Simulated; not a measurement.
# The ZnS/CdS superlattice along [001]: levels across the interface

How do the two sides of the ZnS/CdS superlattice along [001] line up? Spin–orbit coupling is left out of the bands unless a step names it.

Main program and level: unnamed code; DFT, LDA, plane-wave PAW, default files, scalar-relativistic.

### Step 1. Starting point

The cell holds 16 atoms: 4 Zn, 8 S and 4 Cd. Its edges and angles: a = 3.821 Å, b = 3.821 Å, c = 23.418 Å, α = 90.0°, β = 90.0°, γ = 90.0°. It derives from ZnS and CdS. How the cell was made: superlattice; lower half ZnS; upper half CdS; 8 atomic planes a side; in-plane lattice 5.404 Å as the cubic edge; in-plane lattice (Å): 5.404. The structure's axis is c.

### Step 2. Relaxing the atoms

Atoms near a foreign or missing neighbour move off the ideal sites, so they are relaxed first.

Contents of input.yaml:

```yaml
crystal:
  lattice:
    - [3.8212050455, 0.0, 0.0]
    - [0.0, 3.8212050455, 0.0]
    - [0.0, 0.0, 23.4178]
  atoms:
    - { symbol: Zn, position: [0.0, 0.0, 0.0] }
    - { symbol: S, position: [0.5, 0.0, 0.057691158] }
    - { symbol: Zn, position: [0.5, 0.5, 0.115382316] }
    - { symbol: S, position: [0.0, 0.5, 0.173073474] }
    - { symbol: Zn, position: [0.0, 0.0, 0.230764632] }
    - { symbol: S, position: [0.5, 0.0, 0.28845579] }
    - { symbol: Zn, position: [0.5, 0.5, 0.346146948] }
    - { symbol: S, position: [0.0, 0.5, 0.4038381061] }
    - { symbol: Cd, position: [0.0, 0.0, 0.4615292641] }
    - { symbol: S, position: [0.5, 0.0, 0.5288381061] }
    - { symbol: Cd, position: [0.5, 0.5, 0.596146948] }
    - { symbol: S, position: [0.0, 0.5, 0.66345579] }
    - { symbol: Cd, position: [0.0, 0.0, 0.730764632] }
    - { symbol: S, position: [0.5, 0.0, 0.798073474] }
    - { symbol: Cd, position: [0.5, 0.5, 0.865382316] }
    - { symbol: S, position: [0.0, 0.5, 0.932691158] }
kpoints:
  mp_grid: { grid: [6, 6, 1] }
scf:
  occupations: { method: fermi_dirac, width: 0.02 }
  n_extra_bands: 16
hamiltonian:
  xc: lda
  pseudopotentials: { kind: paw }
output:
  forces: true
relax:
  f_tol: 0.03
  max_steps: 40
  cell: { fix: [a, b, angles] }
```

Launch:

```console
$ dft run input.yaml --threads 3 --pin off --max-ram 8192MiB --backend cpu --events-out ev --progress --plain --runs-dir out
```

Numbers of over 12 decimals in the logs are rounded to 6 here.

The log of the run:

```text
scf.n_extra_bands = 16 over 88 filled bands (N_el = 176.0): the run solves 104 bands
Engine: dft, x86_64-unknown-linux-gnu
Pseudopotentials: kind: paw
Pseudopotential: Zn, paw, valence charge 12, recommended cutoff 420 eV (normal), Zn.paw
Pseudopotential: S, paw, valence charge 6, recommended cutoff 420 eV (normal), S.paw
Pseudopotential: Cd, paw, valence charge 20, recommended cutoff 420 eV (normal), Cd.paw
Functional definition: SPW92
  exchange = slater_x
  correlation = pw_c
Crystal: 16 atoms, lattice volume = 341.938 Å³
Basis set: ecut = 420 eV, 6671 PW (Γ)
Bands: 104, of which v1, the nominal top of the filled ones, is band 88 counted from 1 (87 counted from 0)
Symmetry: 4 space group operations
Space group: Pmm2 (ITA 25), of the structure as read, at distance tolerance 7.0e-5 Å
k-points: 16 of 36
Non-local potential: Zn, projectors of the file, l = 0: 2, l = 1: 2, l = 2: 3, l = 3: 1
Non-local potential: S, projectors of the file, l = 0: 2, l = 1: 2, l = 2: 2
Non-local potential: Cd, projectors of the file, l = 0: 3, l = 1: 2, l = 2: 2, l = 3: 1
PAW form: soft (Blöchl's): semilocal exchange-correlation on the pseudo side does not see the compensation charge
PAW frozen core: Zn, regenerated for the run's functional, and the local potential with it (the file was generated under x = pbe(κ = 0.804, μ = 0.219515), c = pbe(β = 0.066725))
PAW frozen core: S, regenerated for the run's functional, and the local potential with it (the file was generated under x = pbe(κ = 0.804, μ = 0.219515), c = pbe(β = 0.066725))
PAW frozen core: Cd, regenerated for the run's functional, and the local potential with it (the file was generated under x = pbe(κ = 0.804, μ = 0.219515), c = pbe(β = 0.066725))
PAW one-centre angular grid: Zn, 590 points (default); XC on 64 Gauss nodes
PAW one-centre angular grid: S, 110 points (default); XC on 64 Gauss nodes
PAW one-centre angular grid: Cd, 590 points (default); XC on 64 Gauss nodes
Initial density: superposition of atomic densities (neutral atoms: chi_scale 0, normalization atom), corrected by the library's trained network
Initial wavefunctions: pseudopotential atomic-orbital guess
Functional: x = slater, c = lda
SCF iter   1: F=—  HF=-52423.609340 eV  |F-HF|=—  |Δ(HF+E_count)|=         —  Δρ=7.97e-3  dr2=2.11e-1  ethr=1.77e-3  ⟨swp⟩=6.1  Hψ=5960  notcnv=0  defer=22
preconditioner: auto → Resta (q_TF=auto, 2.442 Å⁻¹)  ε∞=6.1  [insulator: Δε(μ)=0.941 eV  Ē_g=10.721 eV  σ=0.020 eV  W_gap=1.00  n_scr=90 (ndim 8)  ℏωp=24.1 eV  f_vac=0.063  D(μ)=0.00/eV (n_scr^D=0)  ε∞_Penn≈6.1]
SCF iter   2: F=—  HF=-52423.557682 eV  |F-HF|=—  |Δ(HF+E_count)|=   5.17e-2  Δρ=3.42e-3  dr2=4.30e-2  ethr=1.20e-4  ⟨swp⟩=2.9  Hψ=3354  notcnv=0  defer=146
SCF iter   3: F=—  HF=-52423.546051 eV  |F-HF|=—  |Δ(HF+E_count)|=   1.16e-2  Δρ=1.43e-3  dr2=4.49e-3  ethr=2.44e-5  ⟨swp⟩=2.0  Hψ=2330  notcnv=0  defer=146
SCF iter   4: F=—  HF=-52423.544724 eV  |F-HF|=—  |Δ(HF+E_count)|=   1.33e-3  Δρ=5.69e-4  dr2=8.53e-4  ethr=2.55e-6  ⟨swp⟩=2.0  Hψ=2353  notcnv=0  defer=146
SCF iter   5: F=—  HF=-52423.544470 eV  |F-HF|=—  |Δ(HF+E_count)|=   2.54e-4  Δρ=1.78e-4  dr2=1.30e-4  ethr=4.85e-7  ⟨swp⟩=2.0  Hψ=2124  notcnv=0  defer=146
SCF iter   6: F=—  HF=-52423.544515 eV  |F-HF|=—  |Δ(HF+E_count)|=   4.49e-5  Δρ=6.03e-5  dr2=1.32e-5  ethr=7.36e-8  ⟨swp⟩=2.0  Hψ=2653  notcnv=0  defer=146
SCF iter   7: F=—  HF=-52423.544083 eV  |F-HF|=—  |Δ(HF+E_count)|=   4.32e-4  Δρ=2.52e-5  dr2=1.50e-6  ethr=7.49e-9  ⟨swp⟩=2.0  Hψ=2147  notcnv=0  defer=146
SCF iter   8: F=—  HF=-52423.544083 eV  |F-HF|=—  |Δ(HF+E_count)|=   5.09e-7  Δρ=1.03e-5  dr2=2.57e-7  ethr=8.51e-10  ⟨swp⟩=2.0  Hψ=2388  notcnv=0  defer=146
SCF iter   9: F=-52423.544082 eV  HF=-52423.544082 eV  |F-HF|=3.62e-9  |Δ(HF+E_count)|=   2.02e-8  Δρ=2.72e-6  dr2=2.18e-8  ethr=5.68e-11  ⟨swp⟩=4.1  Hψ=5015  notcnv=0
SCF 1 converged in 9 iterations: F = -52423.544082 eV  dr2 = 2.18e-8
  greatest PAW one-centre occupation: 1.000 electrons in one spin orbital (limit 2), on the Cd atom at site 8 (counted from 0), in its partial waves of l = 0
relax step   1: F+E_penalty+E_count = -52423.54408249 eV  Δ(F+E_penalty+E_count) = +0.000e0 eV  max|allowed force component| = 1.813e0 eV/Å  Δτ_max = 0.0000 Å  P = -0.720 GPa  Ω = 341.938 Å³  fix = [a, b, alpha, beta, gamma]  reactions: a -0.396, b +0.694 GPa  (9 SCF iters, dr2 threshold 1.00e-7 eV, accepted)
Crystal: 16 atoms, lattice volume = 335.795 Å³
Basis set: ecut = 420 eV, 6533 PW (Γ)
Initial density: handed on by an earlier stage of this run
Initial wavefunctions: those handed on with the density
iter 1 solved again at ethr=5.11e-5 eV; its pass at ethr=3.10e-3 eV (dr2=8.99e-2 eV) is discarded
SCF iter   1: F=—  HF=-52424.016022 eV  |F-HF|=—  |Δ(HF+E_count)|=         —  Δρ=8.02e-3  dr2=9.19e-2  ethr=5.11e-5  ⟨swp⟩=3.6  Hψ=7978  notcnv=0  defer=1
preconditioner: auto → Resta (q_TF=auto, 2.450 Å⁻¹)  ε∞=6.0  [insulator: Δε(μ)=1.214 eV  Ē_g=10.852 eV  σ=0.020 eV  W_gap=1.00  n_scr=88 (ndim 8)  ℏωp=24.3 eV  f_vac=0.046  D(μ)=0.00/eV (n_scr^D=0)  ε∞_Penn≈6.0]
SCF iter   2: F=—  HF=-52423.999951 eV  |F-HF|=—  |Δ(HF+E_count)|=   1.61e-2  Δρ=4.27e-3  dr2=2.81e-2  ethr=5.11e-5  ⟨swp⟩=2.4  Hψ=1931  notcnv=0  defer=1
SCF iter   3: F=—  HF=-52423.996450 eV  |F-HF|=—  |Δ(HF+E_count)|=   3.50e-3  Δρ=1.37e-3  dr2=4.31e-3  ethr=1.59e-5  ⟨swp⟩=2.6  Hψ=2802  notcnv=0  defer=12
SCF iter   4: F=—  HF=-52423.994237 eV  |F-HF|=—  |Δ(HF+E_count)|=   2.21e-3  Δρ=4.18e-4  dr2=8.63e-4  ethr=2.45e-6  ⟨swp⟩=2.1  Hψ=2839  notcnv=0  defer=46
SCF iter   5: F=—  HF=-52423.993655 eV  |F-HF|=—  |Δ(HF+E_count)|=   5.82e-4  Δρ=1.43e-4  dr2=1.01e-4  ethr=4.91e-7  ⟨swp⟩=2.1  Hψ=2514  notcnv=0  defer=46
SCF iter   6: F=—  HF=-52423.993643 eV  |F-HF|=—  |Δ(HF+E_count)|=   1.20e-5  Δρ=5.34e-5  dr2=1.06e-5  ethr=5.73e-8  ⟨swp⟩=2.0  Hψ=2863  notcnv=0  defer=46
SCF iter   7: F=—  HF=-52423.993643 eV  |F-HF|=—  |Δ(HF+E_count)|=   6.35e-7  Δρ=3.36e-5  dr2=2.76e-6  ethr=6.03e-9  ⟨swp⟩=2.0  Hψ=2871  notcnv=0  defer=46
SCF iter   8: F=-52423.993642 eV  HF=-52423.993643 eV  |F-HF|=1.05e-6  |Δ(HF+E_count)|=   7.02e-7  Δρ=1.82e-5  dr2=7.34e-7  ethr=9.09e-10  ⟨swp⟩=5.0  Hψ=5943  notcnv=0
SCF 2 converged in 8 iterations: F = -52423.993642 eV  dr2 = 7.34e-7
relax step   2: F+E_penalty+E_count = -52423.99364153 eV  Δ(F+E_penalty+E_count) = -4.496e-1 eV  max|allowed force component| = 5.378e-1 eV/Å  Δτ_max = 0.1643 Å  P = +0.257 GPa  Ω = 335.795 Å³  energy of the carried Pulay correction = +1.186e-3 eV  fix = [a, b, alpha, beta, gamma]  reactions: a +0.652, b +0.847 GPa  (8 SCF iters, dr2 threshold 1.60e-6 eV, accepted)
Crystal: 16 atoms, lattice volume = 333.514 Å³
Basis set: ecut = 420 eV, 6517 PW (Γ)
iter 1 solved again at ethr=3.84e-6 eV; its pass at ethr=3.10e-3 eV (dr2=6.76e-3 eV) is discarded
SCF iter   1: F=—  HF=-52424.032222 eV  |F-HF|=—  |Δ(HF+E_count)|=         —  Δρ=2.07e-3  dr2=6.94e-3  ethr=3.84e-6  ⟨swp⟩=3.4  Hψ=8100  notcnv=0
preconditioner: auto → Resta (q_TF=auto, 2.453 Å⁻¹)  ε∞=6.0  [insulator: Δε(μ)=1.241 eV  Ē_g=10.875 eV  σ=0.020 eV  W_gap=1.00  n_scr=88 (ndim 8)  ℏωp=24.4 eV  f_vac=0.046  D(μ)=0.00/eV (n_scr^D=0)  ε∞_Penn≈6.0]
SCF iter   2: F=—  HF=-52424.031093 eV  |F-HF|=—  |Δ(HF+E_count)|=   1.13e-3  Δρ=1.08e-3  dr2=1.95e-3  ethr=3.84e-6  ⟨swp⟩=2.0  Hψ=1814  notcnv=0
SCF iter   3: F=—  HF=-52424.031003 eV  |F-HF|=—  |Δ(HF+E_count)|=   8.97e-5  Δρ=5.36e-4  dr2=5.62e-4  ethr=1.11e-6  ⟨swp⟩=2.1  Hψ=2604  notcnv=0
SCF iter   4: F=—  HF=-52424.030269 eV  |F-HF|=—  |Δ(HF+E_count)|=   7.34e-4  Δρ=9.97e-5  dr2=5.95e-5  ethr=3.20e-7  ⟨swp⟩=2.0  Hψ=2386  notcnv=0
SCF iter   5: F=—  HF=-52424.030261 eV  |F-HF|=—  |Δ(HF+E_count)|=   8.27e-6  Δρ=3.77e-5  dr2=5.72e-6  ethr=3.38e-8  ⟨swp⟩=2.3  Hψ=2656  notcnv=0
SCF iter   6: F=-52424.030260 eV  HF=-52424.030260 eV  |F-HF|=2.39e-7  |Δ(HF+E_count)|=   9.39e-7  Δρ=1.32e-5  dr2=5.71e-7  ethr=9.09e-10  ⟨swp⟩=4.8  Hψ=6670  notcnv=0
SCF 3 converged in 6 iterations: F = -52424.030260 eV  dr2 = 5.71e-7
relax step   3: F+E_penalty+E_count = -52424.03025960 eV  Δ(F+E_penalty+E_count) = -3.662e-2 eV  max|allowed force component| = 1.943e-2 eV/Å  Δτ_max = 0.0623 Å  P = +0.759 GPa  Ω = 333.514 Å³  energy of the carried Pulay correction = +1.632e-3 eV  fix = [a, b, alpha, beta, gamma]  reactions: a +1.153, b +1.170 GPa  (6 SCF iters, dr2 threshold 1.60e-6 eV, accepted)
Initial wavefunctions: pseudopotential atomic-orbital guess (no wavefunctions were taken with the density)
iter 1 solved again at ethr=1.19e-7 eV; its pass at ethr=3.10e-3 eV (dr2=2.10e-4 eV) is discarded
SCF iter   1: F=—  HF=-52424.028940 eV  |F-HF|=—  |Δ(HF+E_count)|=         —  Δρ=4.22e-5  dr2=1.53e-6  ethr=1.19e-7  ⟨swp⟩=4.6  Hψ=11062  notcnv=0  defer=1
preconditioner: auto → Resta (q_TF=auto, 2.453 Å⁻¹)  ε∞=6.0  [insulator: Δε(μ)=1.240 eV  Ē_g=10.877 eV  σ=0.020 eV  W_gap=1.00  n_scr=88 (ndim 8)  ℏωp=24.4 eV  f_vac=0.047  D(μ)=0.00/eV (n_scr^D=0)  ε∞_Penn≈6.0]
SCF iter   2: F=—  HF=-52424.028573 eV  |F-HF|=—  |Δ(HF+E_count)|=   3.67e-4  Δρ=3.05e-5  dr2=1.28e-6  ethr=8.68e-10  ⟨swp⟩=2.0  Hψ=3074  notcnv=0  defer=1
SCF iter   3: F=—  HF=-52424.028573 eV  |F-HF|=—  |Δ(HF+E_count)|=   4.46e-8  Δρ=8.67e-6  dr2=1.21e-7  ethr=7.29e-10  ⟨swp⟩=2.0  Hψ=2135  notcnv=0  defer=1
SCF iter   4: F=—  HF=-52424.028573 eV  |F-HF|=—  |Δ(HF+E_count)|=   7.00e-8  Δρ=2.67e-6  dr2=2.76e-8  ethr=6.89e-11  ⟨swp⟩=2.0  Hψ=2609  notcnv=0  defer=1
SCF iter   5: F=—  HF=-52424.028573 eV  |F-HF|=—  |Δ(HF+E_count)|=   2.41e-9  Δρ=1.15e-6  dr2=7.61e-9  ethr=1.57e-11  ⟨swp⟩=2.0  Hψ=2773  notcnv=0  defer=1
SCF iter   6: F=—  HF=-52424.028573 eV  |F-HF|=—  |Δ(HF+E_count)|=   1.05e-9  Δρ=3.05e-7  dr2=7.58e-10  ethr=4.32e-12  ⟨swp⟩=2.0  Hψ=2304  notcnv=0  defer=1
SCF iter   7: F=—  HF=-52424.028573 eV  |F-HF|=—  |Δ(HF+E_count)|=  1.31e-10  Δρ=3.18e-7  dr2=2.02e-10  ethr=1.00e-12  ⟨swp⟩=2.0  Hψ=2305  notcnv=0  defer=1
SCF iter   8: F=-52424.028573 eV  HF=-52424.028573 eV  |F-HF|=2.18e-11  |Δ(HF+E_count)|=  9.46e-11  Δρ=1.18e-7  dr2=2.47e-11  ethr=1.00e-12  ⟨swp⟩=4.1  Hψ=5098  notcnv=0
SCF 4 converged in 8 iterations: F = -52424.028573 eV  dr2 = 2.47e-11
relax step   4: F+E_penalty+E_count = -52424.02857317 eV  Δ(F+E_penalty+E_count) = +1.686e-3 eV  max|allowed force component| = 1.931e-2 eV/Å  Δτ_max = 0.0000 Å  P = +0.761 GPa  Ω = 333.514 Å³  fix = [a, b, alpha, beta, gamma]  reactions: a +1.156, b +1.173 GPa  stress off target by 4.59e-2 GPa on what of the cell is left free  SCF on the basis re-selected at this cell (its energy is not comparable with the rows above)  (8 SCF iters)
basis re-selected at this cell: Δ(F+E_penalty+E_count) = +1.686e-3 eV, ΔP = +0.002 GPa vs the last step (what re-selecting the basis moved, of the pressure what is left beyond the Pulay correction that the steps carried, after the strain that the cell walked since its last selection, with what the two solves' SCF thresholds leave and, on support functions, any second-order correction that the steps lacked; it is no m [...]
SCF converged after 8 iterations
Free energy (F): -52424.028573 eV
Harris-Foulkes:  -52424.028573 eV  (|F-HF|=2.18e-11)
Internal energy: -52424.028573 eV  (E = F + TS)
E sigma→0 (E₀):  -52424.028573 eV
Fermi energy:    7.795530 eV
--- Per-component energies (eV) ---
  E_band       = -1941.169569
  E_kinetic    = 3414.690136
  E_local      = -25183.709115  (includes V_loc(G=0)·N_el)
  E_nonlocal   = 2865.848782
  E_hartree    = 11284.502771
  E_xc         = -2019.104515
  E_vxc        = -1807.950799  (∫ρ·V_xc dr)
  E_paw        = -27364.134735  (= ΣΔE_a)
  E_vpaw       = -3799.052803  (= ΣTr[D̂ρ^β])
  E_aug_tail   = -0.001430  (compensation charges beyond the density's cutoff)
  E_ewald      = -15432.640888
  E_core_change = 10.520421  (= ΣΔE_core)
  E_smearing   = -0.000000  (= −TS)
  E_closure    = -0.000000  (closes the sum)
  Σ components = -52424.028573   (vs F -52424.028573, Δ=0.00e0)
--- Forces (eV/Å), atoms counted from 1 ---
  atom   1  Zn     0.00000000    -0.00000000    -0.00096327
  atom   2  S      0.00000000    -0.00000000    -0.00367262
  atom   3  Zn    -0.00000000     0.00000000     0.00150758
  atom   4  S      0.00000000    -0.00000000    -0.00538348
  atom   5  Zn     0.00000000    -0.00000000    -0.00078980
  atom   6  S      0.00000000    -0.00000000    -0.00702872
  atom   7  Zn    -0.00000000     0.00000000     0.00035159
  atom   8  S      0.00000000    -0.00000000    -0.01809764
  atom   9  Cd     0.00000000    -0.00000000    -0.01500201
  atom  10  S     -0.00000000     0.00000000     0.00812200
  atom  11  Cd    -0.00000000     0.00000000     0.00689085
  atom  12  S      0.00000000    -0.00000000    -0.00411909
  atom  13  Cd    -0.00000000     0.00000000     0.00498167
  atom  14  S      0.00000000    -0.00000000    -0.00394865
  atom  15  Cd    -0.00000000     0.00000000     0.01780943
  atom  16  S     -0.00000000     0.00000000     0.01930770
  max |Σ_I F_I| component: 3.45e-5 eV/Å
--- Stress (GPa, compression-positive) ---
        1.156120       0.000000      -0.000000
        0.000000       1.172947      -0.000000
       -0.000000      -0.000000      -0.045861
  P = ⅓ Tr σ = 0.7611 GPa (7.611 kbar)
--- Relaxed structure (3 steps of the walk, 3 accepted, 1 SCFs on fresh bases) ---
  F+E_penalty+E_count = -52424.02857317 eV   max|allowed force component| = 1.931e-2 eV/Å   (the final SCF, on the basis selected at the relaxed cell)
  cell:  # Å, volume = 333.5136 Å³
    - [3.8212050455, 0, 0]
    - [0, 3.8212050455, 0]
    - [0, 0, 22.840882]
  atoms:
    - { symbol: Zn, position: [-1.64258403431214e-18, 0, -0.00160946] }
    - { symbol: S, position: [0.500000, 0.0, 0.055103] }
    - { symbol: Zn, position: [0.500000, 0.500000, 0.111733] }
    - { symbol: S, position: [-4.779095179287421e-18, 0.500000, 0.168391] }
    - { symbol: Zn, position: [-5.882147699508054e-18, 0, 0.225001] }
    - { symbol: S, position: [0.500000, 0, 0.281618] }
    - { symbol: Zn, position: [0.500000, 0.500000, 0.338224] }
    - { symbol: S, position: [-9.633695975158575e-18, 0.500000, 0.394399] }
    - { symbol: Cd, position: [1.6261026010148464e-18, 0.0, 0.463123] }
    - { symbol: S, position: [0.500000, 0.0, 0.531404] }
    - { symbol: Cd, position: [0.500000, 0.500000, 0.599758] }
    - { symbol: S, position: [4.8120512625982484e-18, 0.500000, 0.668171] }
    - { symbol: Cd, position: [5.894021895977806e-18, 0, 0.736540] }
    - { symbol: S, position: [0.500000, 0.0, 0.804954] }
    - { symbol: Cd, position: [0.500000, 0.500000, 0.873301] }
    - { symbol: S, position: [9.628650744512632e-18, 0.500000, 0.942126] }
```

Run time: 66 s. Hardware: 3 threads of Intel Xeon at 2.80GHz (Skylake/Cascade Lake), shared host; peak memory 1.1 GiB.

Relaxation path:

| step | energy less that of the first step (eV) | largest force component (eV/Å) | pressure (GPa) | volume (Å³) |
| --- | --- | --- | --- | --- |
| 1 | 0.0000 | 1.8134 | -0.72 | 341.94 |
| 2 | -0.4496 | 0.5378 | 0.26 | 335.80 |
| 3 | -0.4862 | 0.0194 | 0.76 | 333.51 |
| 4* | -0.4845 | 0.0193 | 0.76 | 333.51 |

Relaxation steps marked * repeat the geometry before them on a plane-wave basis chosen anew for their cell, so energy and pressure can jump there.

The run keeps the 4 symmetry operations that it works with, so distortions that break them were not tested.

| cell as run | before | after | change |
| --- | --- | --- | --- |
| a (Å) | 3.821 | 3.821 | +0.0 % |
| b (Å) | 3.821 | 3.821 | +0.0 % |
| c (Å) | 23.418 | 22.841 | -2.5 % |
| volume (Å³/atom) | 21.37 | 20.84 | -2.5 % |

The atoms that moved most (Å, as changes of fractional coordinates times the final cell):

| atom | dx | dy | dz | length |
| --- | --- | --- | --- | --- |
| S8 | 0.000 | 0.000 | -0.216 | 0.216 |
| S16 | 0.000 | 0.000 | 0.215 | 0.215 |
| Zn7 | 0.000 | 0.000 | -0.181 | 0.181 |
| Cd15 | 0.000 | 0.000 | 0.181 | 0.181 |
| S14 | 0.000 | 0.000 | 0.157 | 0.157 |
| S6 | 0.000 | 0.000 | -0.156 | 0.156 |
| Cd13 | 0.000 | 0.000 | 0.132 | 0.132 |
| Zn5 | 0.000 | 0.000 | -0.132 | 0.132 |

Numbers from this step:

| Quantity | Value |
| --- | --- |
| free energy | -52424.0286 eV |
| Fermi energy | 7.796 eV |
| gap by band count | 1.240 eV |
| symmetry operations | 4 |
| pressure | 0.7611 GPa |

The relaxation ends with a largest force component of 0.019 eV/Å.

(Part 1 of 4 ends here.)

[Logs are printed without paths, hosts, clocks, repeated set-up lines and the standing remarks that a program may print on its own settings, such as how far it seeks lower states.]

[Hosts, paths, dates, database ids (printed as entryN), source tags and the programs' standing remarks are cut or masked in the printed files.]

[Maps of the electrostatic potential energy from the program leave out the sawtooth potential of an applied field or a dipole correction, so their vacuum need not be flat; work functions include it.]
